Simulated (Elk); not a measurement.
# Optical response of CaF2 (Fluorite)

Aim: the dielectric function of CaF2 (Fluorite), and the optical constants that follow from it.

Program: Elk 11.2.3 (patched build). Level of theory: DFT, PBE, all-electron APW+lo, Dirac cores, scalar-relativistic bands, independent-particle optical response without local fields. Results are calculated unless marked as measured.

## (1) Set-up

The structure is cubic, space group Fm-3m (No. 225). The conventional cell has a = 5.462 Å, b = 5.462 Å, c = 5.462 Å, α = 90.00°, β = 90.00°, γ = 90.00°. Nearest to Ca lie 8 F at 2.37 Å. Nearest to F lie 4 Ca at 2.37 Å. Farther neighbours and most contacts between anions are not listed.

## (2) Ground state

First the ground state: is it a metal or has it a gap?

This step: DFT, PBE, all-electron APW+lo, Dirac cores, scalar-relativistic bands, ground state (Elk 11.2.3 (patched build)).

elk.in reads:

```
tasks
  0
  120

xctype
  20

nempty
  14

lorbcnd
  .true.

rgkmax
  7.0

swidth
  0.0018375

maxscl
  100

epsengy
  1e-05

sppath
  './'

avec
  0.000000000000 5.160842046353 5.160842046353
  5.160842046353 0.000000000000 5.160842046353
  5.160842046353 5.160842046353 0.000000000000

atoms
  2
  'Ca.in'
  1
  0.000000000000 0.000000000000 0.000000000000   0.000 0.000 0.000
  'F.in'
  2
  0.750000000000 0.750000000000 0.750000000000   0.000 0.000 0.000
  0.250000000000 0.250000000000 0.250000000000   0.000 0.000 0.000

ngridk
  10 10 10
```

Run with:

```sh
$ OMP_NUM_THREADS=4 elk
```

Numbers of over 12 decimals in the logs are rounded to 6 here.

The program printed:

```text
┌─────────────────────────┐
│ Elk code version 11.2.3 │
└─────────────────────────┘

All units are atomic (Hartree, Bohr, etc.)

┌─────────────────────────────────────────────────┐
│ Ground-state run starting from atomic densities │
└─────────────────────────────────────────────────┘

Lattice vectors :
   0.000000000       5.160842046       5.160842046
   5.160842046       0.000000000       5.160842046
   5.160842046       5.160842046       0.000000000

Reciprocal lattice vectors :
 -0.6087364475      0.6087364475      0.6087364475
  0.6087364475     -0.6087364475      0.6087364475
  0.6087364475      0.6087364475     -0.6087364475

Unit cell volume      :    274.9107339
Brillouin zone volume :   0.9022936643

Muffin-tin inner radius fraction :   0.1000000000E-01

Nuclei treated as point charges

Species : 1 (Ca)
 parameters loaded from : Ca.in
 name : calcium
 nuclear charge    :   -20.00000000
 electronic charge :    20.00000000
 atomic mass :    73057.72475
 muffin-tin radius :    2.400000000
 number of radial points in muffin-tin :    993
 inner part over the whole radius :   0.9970789793E-02
 number on inner part of muffin-tin    :    698
 approximate nuclear radius :   0.6614485811E-04
 number of mesh points to nuclear radius :    321
 atomic positions (lattice), magnetic fields (Cartesian) :
  1 :   0.00000000  0.00000000  0.00000000    0.00000000  0.00000000  0.00000000

Species : 2 (F)
 parameters loaded from : F.in
 name : fluorine
 nuclear charge    :   -9.000000000
 electronic charge :    9.000000000
 atomic mass :    34631.97045
 muffin-tin radius :    2.000000000
 number of radial points in muffin-tin :    593
 inner part over the whole radius :   0.9949055222E-02
 number on inner part of muffin-tin    :    410
 approximate nuclear radius :   0.5278478738E-04
 number of mesh points to nuclear radius :    175
 atomic positions (lattice), magnetic fields (Cartesian) :
  1 :  -0.25000000 -0.25000000 -0.25000000    0.00000000  0.00000000  0.00000000
  2 :   0.25000000  0.25000000  0.25000000    0.00000000  0.00000000  0.00000000

Total number of atoms per unit cell :    3
Total muffin-tin volume :    124.9264791
 ratio of muffin-tin to unit cell volume :   0.4544256141

Spin treatment :
 spin-unpolarised

Number of Bravais lattice symmetries :   48
Number of crystal symmetries         :   48
Crystal has inversion symmetry
Real symmetric eigensolver will be used

k-point grid :     10    10    10
k-point offset :    0.000000000       0.000000000       0.000000000
k-point set is reduced with full crystal symmetry group
Total number of k-points :       47

Muffin-tin radius times maximum |G+k| :    7.000000000
 using average radius
Maximum |G+k| for APW functions       :    3.281250000
Maximum (1/2)|G+k|²                   :    5.383300781
Maximum |G| for potential and density :    12.00000000
Constant for pseudocharge density :    7
 order of it for each species :   14  14
 order of it for pair densities of each species (exact exchange by exxq0 0: 14) :   12   8
Radial integration step length :    1

G-vector grid sizes :     28    28    28
Number of G-vectors :     7991

Maximum angular momentum used for
 APW functions            :    8
 outer part of muffin-tin :    6
 inner part of muffin-tin :    2

Total nuclear charge    :   -38.00000000
Total core charge       :    14.00000000
Total valence charge    :    24.00000000
Total excess charge     :    0.000000000
Total electronic charge :    38.00000000

Effective Wigner radius, rₛ :    1.199793479

Number of empty states         :     42
Total number of valence states :     55
Total number of core states    :     14

Conduction state local-orbitals added automatically
Third-order local-orbitals added for an l without core states : F
Total number of local-orbitals :    171

Exchange-correlation functional :     20     0     0
 Perdew-Burke-Ernzerhof, Phys. Rev. Lett. 77, 3865 (1996)
 gradient requirement :    1
 generalised gradient approximation (GGA)

Smearing type :    3
 Fermi-Dirac
Smearing width :   0.1837500000E-02
Effective electronic temperature (K) :    580.2366081

Mixing type :    3
 Broyden mixing, J. Phys. A: Math. Gen. 17, L317 (1984)

Kohn-Sham potential initialised from atomic data

┌──────────────────────────────┐
│ Self-consistent loop started │
└──────────────────────────────┘

┌─────────────────┐
│ Loop number : 1 │
└─────────────────┘

Energies :
 Fermi                       :    -0.158594
 sum of occupied eigenvalues :     -501.81797970014
 electron kinetic            :      888.62085573336
 core electron kinetic       :      790.09044212402
 Coulomb                     :     -1711.7074090282
 Coulomb potential           :     -1308.6002129597
 nuclear-nuclear             :     -161.34106998079
 electron-nuclear            :     -1797.9324534336
 Hartree                     :      247.56611438616
 Madelung                    :     -1057.4073025484
 xc potential                :     -81.838622473836
 exchange                    :     -56.085254161334
 correlation                 :     -1.442304
 electron entropic           :    -0.44010108442607E-11
 total energy                :     -880.61411131349

Density of states at Fermi energy :   0.5438119826E-07
 (states/Hartree/unit cell)

Estimated indirect band gap :   0.3195283944
 from k-point 31 to k-point 1
Estimated direct band gap   :   0.3265860119
 at k-point 1

Charges :
 core                        :    14.00000000
 valence                     :    24.00000000
 interstitial                :    1.453087188
 muffin-tins (core leakage)
  species : 1 (Ca)
   atom 1                    :    18.09611323     ( -0.1988361582E-06)
  species : 2 (F)
   atom 1                    :    9.225399792     ( -0.2954243472E-06)
   atom 2                    :    9.225399792     ( -0.2954243472E-06)
 total in muffin-tins        :    36.54691281
 total calculated charge     :    37.99999551
 total charge                :    38.00000000
 error                       :   0.4491058185E-05

┌─────────────────┐
│ Loop number : 2 │
└─────────────────┘

Energies :
 Fermi                       :    -0.155883
 sum of occupied eigenvalues :     -501.74967280217
 electron kinetic            :      888.35152057129
 core electron kinetic       :      790.01068112800
 Coulomb                     :     -1711.6429943388
 Coulomb potential           :     -1308.5954615188
 nuclear-nuclear             :     -161.34106998079
 electron-nuclear            :     -1797.8076882075
 Hartree                     :      247.50576384956
 Madelung                    :     -1057.3452635794
 xc potential                :     -81.505731854663
 exchange                    :     -56.075057225642
 correlation                 :     -1.442259
 electron entropic           :    -0.43976915828472E-11
 total energy                :     -880.80879029239

Density of states at Fermi energy :   0.5437950679E-07
 (states/Hartree/unit cell)

Estimated indirect band gap :   0.3180457615
 from k-point 31 to k-point 1
Estimated direct band gap   :   0.3251593383
 at k-point 1

Charges :
 core                        :    14.00000000
 valence                     :    24.00000000
 interstitial                :    1.458497965
 muffin-tins (core leakage)
  species : 1 (Ca)
   atom 1                    :    18.09870286     ( -0.1988387570E-06)
  species : 2 (F)
   atom 1                    :    9.221399590     ( -0.2954242233E-06)
   atom 2                    :    9.221399590     ( -0.2954242233E-06)
 total in muffin-tins        :    36.54150203
 total calculated charge     :    37.99999587
 total charge                :    38.00000000
 error                       :   0.4125474732E-05

RMS change in Kohn-Sham potential (target) :    1.108724032     (  0.1000000000E-05)
Absolute change in total energy (target)   :   0.1946789789     (  0.1000000000E-04)

[... 13 loops left out ...]

┌──────────────────┐
│ Loop number : 16 │
└──────────────────┘

Energies :
 Fermi                       :     0.18076419196494E-01
 sum of occupied eigenvalues :     -496.45490688595
 electron kinetic            :      885.55453820135
 core electron kinetic       :      789.88880292212
 Coulomb                     :     -1708.8897545112
 Coulomb potential           :     -1308.2339689559
 nuclear-nuclear             :     -161.34106998079
 electron-nuclear            :     -1792.5889641904
 Hartree                     :      245.04027965997
 Madelung                    :     -1054.7727700333
 xc potential                :     -73.775476131442
 exchange                    :     -55.663471030414
 correlation                 :     -1.441059
 electron entropic           :    -0.42561662540602E-11
 total energy                :     -880.43974668400

Density of states at Fermi energy :   0.5438369904E-07
 (states/Hartree/unit cell)

Estimated indirect band gap :   0.2697393722
 from k-point 31 to k-point 1
Estimated direct band gap   :   0.2790836230
 at k-point 1

Charges :
 core                        :    14.00000000
 valence                     :    24.00000000
 interstitial                :    1.679863747
 muffin-tins (core leakage)
  species : 1 (Ca)
   atom 1                    :    18.20594083     ( -0.1987642850E-06)
  species : 2 (F)
   atom 1                    :    9.057097710     ( -0.2954227178E-06)
   atom 2                    :    9.057097710     ( -0.2954227178E-06)
 total in muffin-tins        :    36.32013625
 total calculated charge     :    38.00000464
 total charge                :    38.00000000
 error                       :   0.4635183750E-05

RMS change in Kohn-Sham potential (target) :   0.2540635484E-07 (  0.1000000000E-05)
Absolute change in total energy (target)   :   0.3756913316E-05 (  0.1000000000E-04)

Convergence targets achieved

┌──────────────────┐
│ Loop number : 17 │
└──────────────────┘

Energies :
 Fermi                       :     0.18076432112561E-01
 sum of occupied eigenvalues :     -496.45490639026
 electron kinetic            :      885.55453845531
 core electron kinetic       :      789.88880301045
 Coulomb                     :     -1708.8897543660
 Coulomb potential           :     -1308.2339688694
 nuclear-nuclear             :     -161.34106998079
 electron-nuclear            :     -1792.5889639575
 Hartree                     :      245.04027957230
 Madelung                    :     -1054.7727699312
 xc potential                :     -73.775475976125
 exchange                    :     -55.663471025840
 correlation                 :     -1.441059
 electron entropic           :    -0.42561669302708E-11
 total energy                :     -880.43974627965

Density of states at Fermi energy :   0.5438369804E-07
 (states/Hartree/unit cell)

Estimated indirect band gap :   0.2697393595
 from k-point 31 to k-point 1
Estimated direct band gap   :   0.2790836102
 at k-point 1

Charges :
 core                        :    14.00000000
 valence                     :    24.00000000
 interstitial                :    1.679863736
 muffin-tins (core leakage)
  species : 1 (Ca)
   atom 1                    :    18.20594083     ( -0.1987638498E-06)
  species : 2 (F)
   atom 1                    :    9.057097716     ( -0.2954228435E-06)
   atom 2                    :    9.057097716     ( -0.2954228435E-06)
 total in muffin-tins        :    36.32013626
 total calculated charge     :    38.00000464
 total charge                :    38.00000000
 error                       :   0.4635177540E-05

┌──────────────────────────────┐
│ Self-consistent loop stopped │
└──────────────────────────────┘

Wrote STATE.OUT
```

It took 12 s on 4 threads of Arm Neoverse V1, shared host; peak memory 0.11 GiB.

Numbers from this step:

| Quantity | Value |
| --- | --- |
| total energy | -880.4 Ha |
| Fermi energy | 0.4919 eV |
| DOS at the Fermi level | 2.00e-9 states/eV/cell |
| gap on the k-mesh | 7.340 eV |
| direct gap on the mesh | 7.594 eV |

There is a gap, 7.34 eV on this mesh (points off the mesh can give less), so no carriers' term is needed.

(Part 1 of 2 ends here.)

[Machine, clock and banner lines and Python warnings are left out of the logs.]

[Logs are printed without paths, hosts, clocks, repeated set-up lines and the standing remarks that a program may print on its own settings, such as how far it seeks lower states.]

[Hosts, paths, dates, database ids (printed as entryN), source tags and the programs' standing remarks are cut or masked in the printed files.]
